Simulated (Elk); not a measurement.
# Ca2Ge (Fm-3m): optical spectra by all-electron TDDFT kernels and BSE

Aim: the absorption spectrum of Ca2Ge (Fm-3m) from independent particles, RPA, two TDDFT kernels and the Bethe-Salpeter equation.

Program: Elk 11.2.3 (patched build). Level of theory: LDA with a scissors shift, linear response and BSE, all-electron APW+lo. Results are calculated unless marked as measured.

Most raw output is cut from this account.

### 1. The structure

Symmetry: Fm-3m, No. 225, cubic system. Conventional cell: a = 7.187 Å, b = 7.187 Å, c = 7.187 Å, α = 90.00°, β = 90.00°, γ = 90.00°. Nearest to Ca lie 4 Ge at 3.11 Å. Nearest to Ge lie 8 Ca at 3.11 Å. Farther neighbours are not listed.

The cell and positions are those that the Materials Project relaxed with its own functionals (PBE, PBE+U or r2SCAN), kept fixed.

### 2. Ground state

elk.in reads:

```
tasks
  0

xctype
  3

rgkmax
  8.5

gmaxvr
  18.0

lmaxapw
  10

lmaxo
  8

nxlo
  2

lorbcnd
  .true.

autolinengy
  .true.

tshift
  .false.

ngridk
  6 6 6

swidth
  0.0005

maxscl
  80

sppath
  './'

avec
  -0.0000000000 6.7911188463 6.7911188463
  6.7911188463 -0.0000000000 6.7911188463
  6.7911188463 6.7911188463 -0.0000000000

atoms
  2
  'Ca.in'
  2
  0.7500000000 0.7500000000 0.7500000000
  0.2500000000 0.2500000000 0.2500000000
  'Ge.in'
  1
  0.0000000000 0.0000000000 0.0000000000
```

The run is started by

```bash
$ OMP_NUM_THREADS=4 elk > log
```

It took 21 s on 4 threads of Arm Neoverse V1, shared host; peak memory 0.28 GiB; 67 s of CPU time.

Gap 0.55 eV, least direct gap 0.55 eV on this mesh.

### 3. TB09 potential

The TB09 potential is fitted to give wider gaps than a GGA at the cost of a density functional; the difference of the two least direct gaps sets the scissors shift.

elk.in: that of step 2 with these lines changed.

```diff
@@ -4,3 +4,3 @@
 xctype
-  3
+  100 208 12
 
@@ -18,9 +18,3 @@
 
-nxlo
-  2
-
 lorbcnd
-  .true.
-
-autolinengy
   .true.
@@ -37,3 +31,12 @@
 maxscl
-  80
+  35
+
+mixtype
+  3
+
+epspot
+  1.e-5
+
+epsengy
+  1.0
```

The run is started by

```bash
$ OMP_NUM_THREADS=4 elk > log
```

Run time: 89 s. Hardware: 4 threads; peak memory 0.34 GiB.

Gap 0.97 eV, least direct gap 0.97 eV on this mesh. The potential's own target was not met, but the gap had settled. The shift taken is 0.421 eV.

### 4. Shifted mesh for spectra

Spectra converge faster on a mesh shifted off the symmetry points, so the states are solved again there.

elk.in: that of step 3 with these lines changed.

```diff
@@ -4,3 +4,3 @@
 xctype
-  100 208 12
+  3
 
@@ -18,3 +18,9 @@
 
+nxlo
+  2
+
 lorbcnd
+  .true.
+
+autolinengy
   .true.
@@ -25,3 +31,3 @@
 ngridk
-  6 6 6
+  4 4 4
 
@@ -31,12 +37,9 @@
 maxscl
-  35
+  80
 
-mixtype
-  3
+vkloff
+  0.05 0.15 0.25
 
-epspot
-  1.e-5
-
-epsengy
-  1.0
+nempty
+  10
```

The run is started by

```bash
$ OMP_NUM_THREADS=4 elk > log
```

The job ended after 68 s (4 threads; peak memory 0.32 GiB; 4.3 min of CPU time).

Gap 0.61 eV, least direct gap 0.61 eV on this mesh.

### 5. Independent particles

The simplest spectrum: a sum over transitions, no local fields.

elk.in: that of step 4 with these lines changed.

```diff
@@ -1,3 +1,4 @@
 tasks
-  0
+  120
+  121
 
@@ -33,8 +34,2 @@
 
-swidth
-  0.0005
-
-maxscl
-  80
-
 vkloff
@@ -44,2 +39,20 @@
   10
+
+swidth
+  0.00551
+
+scissor
+  0.01549
+
+gmaxrf
+  2.5
+
+wplot
+  199 100 0
+  0.0 0.3664
+
+optcomp
+  1 1
+  2 2
+  3 3
```

The run is started by

```bash
$ OMP_NUM_THREADS=4 elk > log
```

Run time: 3.4 s. Hardware: 4 threads; peak memory 0.21 GiB.

ε(0) = 13.86, tallest peak 18.0 at 3.11 eV.

### 6. RPA with local fields

Local fields come in through the Hartree kernel.

elk.in: that of step 5 with these lines changed.

```diff
@@ -1,4 +1,3 @@
 tasks
-  120
-  121
+  320
 
@@ -47,3 +46,3 @@
 gmaxrf
-  2.5
+  1.5
 
@@ -57,2 +56,5 @@
   3 3
+
+fxctype
+  1
```

The run is started by

```bash
$ OMP_NUM_THREADS=4 elk > log
```

Elapsed: 18 s, on 4 threads; peak memory 0.25 GiB; 70 s of CPU time.

ε(0) = 11.51, tallest peak 14.9 at 3.11 eV.

### 7. Bootstrap kernel

The bootstrap kernel is long-ranged and tied to the screening, and can bind an exciton.

elk.in: that of step 6 with these lines changed.

```diff
@@ -58,3 +58,3 @@
 fxctype
-  1
+  210
```

The run is started by

```bash
$ OMP_NUM_THREADS=4 elk > log
```

It took 18 s on 4 threads; peak memory 0.25 GiB.

ε(0) = 12.15, tallest peak 16.0 at 3.11 eV.

### 8. Adiabatic LDA kernel

A local kernel lacks the 1/q² term that binds excitons in a solid.

elk.in: that of step 7 with these lines changed.

```diff
@@ -58,3 +58,3 @@
 fxctype
-  210
+  3
```

The run is started by

```bash
$ OMP_NUM_THREADS=4 elk > log
```

It took 23 s on 4 threads; peak memory 0.25 GiB.

ε(0) = 12.01, tallest peak 15.9 at 3.11 eV.

### 9. Inverse dielectric matrix

The static inverse dielectric matrix screens the electron-hole attraction in the next steps.

elk.in: that of step 8 with these lines changed.

```diff
@@ -1,3 +1,3 @@
 tasks
-  320
+  180
 
@@ -46,3 +46,3 @@
 gmaxrf
-  1.5
+  2.5
 
@@ -56,5 +56,2 @@
   3 3
-
-fxctype
-  3
```

The run is started by

```bash
$ OMP_NUM_THREADS=4 elk > log
```

Run time: 6.4 min. Hardware: 4 threads; peak memory 0.26 GiB; 25 min of CPU time.

### 10. BSE

Light makes an electron and a hole together. The Bethe-Salpeter equation adds their screened attraction and their exchange, in a window of bands around the gap.

elk.in: that of step 9 with these lines changed.

```diff
@@ -1,3 +1,5 @@
 tasks
-  180
+  185
+  186
+  187
 
@@ -57,2 +59,8 @@
 
+nvbse
+  4
+
+ncbse
+  4
+
 sppath
```

The run is started by

```bash
$ OMP_NUM_THREADS=4 elk > log
```

Wall time 2.8 min (4 threads); peak memory 0.3 GiB.

ε(0) = 12.74, tallest peak 18.6 at 2.91 eV; lowest state 0.856 eV.

The ε₂, BSE has structure finer than the step of the table below, so its rows give means over 0.5 eV, whole bins alone (the curve runs from 0 to 9.92 eV). Peaks (eV: height): 0.90: 9.06, 1.95: 13.7, 2.91: 18.6.

Broadening 0.15 eV; scissors 0.42 eV from TB09; shifted mesh; transition window only; mean of xx, yy and zz. Limits: finite bands, cutoff and mesh; exciton not shown settled in the k mesh. The ε₂, BSE by photon energy; means over each step:

```csv
photon energy (eV),"ε₂, BSE"
0.5,1.79
1.0,6.78
1.5,9.18
2.0,11.5
2.5,10.4
3.0,15.6
3.5,8.68
4.0,3.75
4.5,2.24
5.0,1.11
5.5,0.707
6.0,0.237
6.5,0.134
7.0,0.102
7.5,0.119
8.0,0.277
8.5,0.142
9.0,0.122
9.5,0.207
```

### 11. BSE, triplet (no exchange term)

elk.in: that of step 10 with these lines changed.

```diff
@@ -65,2 +65,5 @@
 
+hxbse
+  .false.
+
 sppath
```

The run is started by

```bash
$ OMP_NUM_THREADS=4 elk > log
```

Run time: 2.3 min. Hardware: 4 threads; peak memory 0.28 GiB.

The lowest triplet lies at 0.843 eV; without spin-orbit coupling triplets are dark, so no spectrum is read.

### 12. BSE, no direct term

elk.in: that of step 11 with these lines changed.

```diff
@@ -65,3 +65,3 @@
 
-hxbse
+hdbse
   .false.
```

The run is started by

```bash
$ OMP_NUM_THREADS=4 elk > log
```

Elapsed: 33 s, on 4 threads; peak memory 0.28 GiB.

ε(0) = 10.32, tallest peak 15.6 at 3.46 eV; lowest state 1.036 eV.

### 13. BSE, fewer transitions

elk.in: that of step 12 with these lines changed.

```diff
@@ -60,9 +60,6 @@
 nvbse
-  4
+  3
 
 ncbse
-  4
-
-hdbse
-  .false.
+  3
```

The run is started by

```bash
$ OMP_NUM_THREADS=4 elk > log
```

Run time: 1.8 min. Hardware: 4 threads; peak memory 0.26 GiB; 8.2 min of CPU time.

ε(0) = 12.30, tallest peak 18.4 at 2.91 eV; lowest state 0.857 eV.

### 14. BSE, beyond Tamm-Dancoff

elk.in: that of step 13 with these lines changed.

```diff
@@ -60,6 +60,9 @@
 nvbse
-  3
+  4
 
 ncbse
-  3
+  4
+
+bsefull
+  .true.
```

The run is started by

```bash
$ OMP_NUM_THREADS=4 elk > log
```

Run time: 5.4 min. Hardware: 4 threads; peak memory 0.38 GiB; 20 min of CPU time.

ε(0) = 12.91, tallest peak 18.3 at 2.86 eV; lowest state 0.856 eV.

### 15. BSE, a keyword of another program

elk.in: that of step 14 with these lines changed.

```diff
@@ -65,4 +65,4 @@
 
-bsefull
-  .true.
+nbandso
+  4
```

The run is started by

```bash
$ OMP_NUM_THREADS=4 elk > log
```

Elapsed: 0.01 s, on 4 threads; peak memory 0.05 GiB.

The run stopped with an error after 0.01 s.

The program's words: Error(readinput): invalid block name : nbandso

The fault put into this input: a keyword that this program doesn't know.

### 16. The spectra together

All on the shifted 4×4×4 mesh, broadened by 0.15 eV. Times are wall times on 4 threads of Arm Neoverse V1, shared host, good to a factor of about two. BSE times leave out the screening step.

```csv
level,ε(0),tallest peak (eV),height,lowest state (eV),binding (eV),time
independent particles,13.86,3.11,18.0,-,-,3.4 s
RPA with local fields,11.51,3.11,14.9,-,-,18 s
bootstrap kernel,12.15,3.11,16.0,-,-,18 s
adiabatic LDA kernel,12.01,3.11,15.9,-,-,23 s
BSE,12.74,2.91,18.6,0.856,0.174,2.8 min
"BSE, triplet (no exchange term)",-,-,-,0.843,0.187,2.3 min
"BSE, no direct term",10.32,3.46,15.6,1.036,-0.006,33 s
"BSE, fewer transitions",12.30,2.91,18.4,0.857,0.173,1.8 min
"BSE, beyond Tamm-Dancoff",12.91,2.86,18.3,0.856,0.174,5.4 min
```

### 17. Results

| Item | Value |
| --- | --- |
| LDA gap | 0.55 eV |
| TB09 gap | 0.97 eV (loop not fully converged; the shift rests on it) |
| lowest exciton, BSE | 0.86 eV (not settled in the k mesh) |
| kernel nearest to BSE | independent particles |

In words: Judged by the weight under ε₂ up to 1 eV above the direct gap, independent particles comes nearest to BSE (79 % of it); the others hold 68 % (bootstrap kernel), 65 % (adiabatic LDA kernel) and 60 % (RPA with local fields). BSE puts the lowest exciton at 0.86 eV, 0.17 eV under the least direct gap on this mesh; one mesh cell's Coulomb term is 0.20 eV, so the binding is not shown settled. Local fields lower ε(0) from 13.86 to 11.51. BSE gives 12.74 from its narrow window of bands, against 10.32 without the direct term. No kernel puts its tallest peak under the direct gap; smaller peaks under it are not judged by this test. The variant «triplet (no exchange term)» moves the lowest state by −0.013 eV. The variant «no direct term» moves the lowest state by +0.179 eV. The variant «fewer transitions» moves the lowest state by under 1 meV. The variant «beyond Tamm-Dancoff» moves the lowest state by under 1 meV. The mesh is coarse, so peak shapes are jagged and only trends between levels carry over. The shifted mesh breaks the symmetry, so axes that should agree can differ.

[Paths, hosts, dates, memory and timing lines, banners, echoed tables and standing remarks are left out of the program output.]

[Logs are printed without paths, hosts, clocks, repeated set-up lines and the standing remarks that a program may print on its own settings, such as how far it seeks lower states.]

[Runs of the session that timed out or met a known fault of the program may be left out.]

[Hosts, paths, dates, database ids (printed as entryN), source tags and the programs' standing remarks are cut or masked in the printed files.]
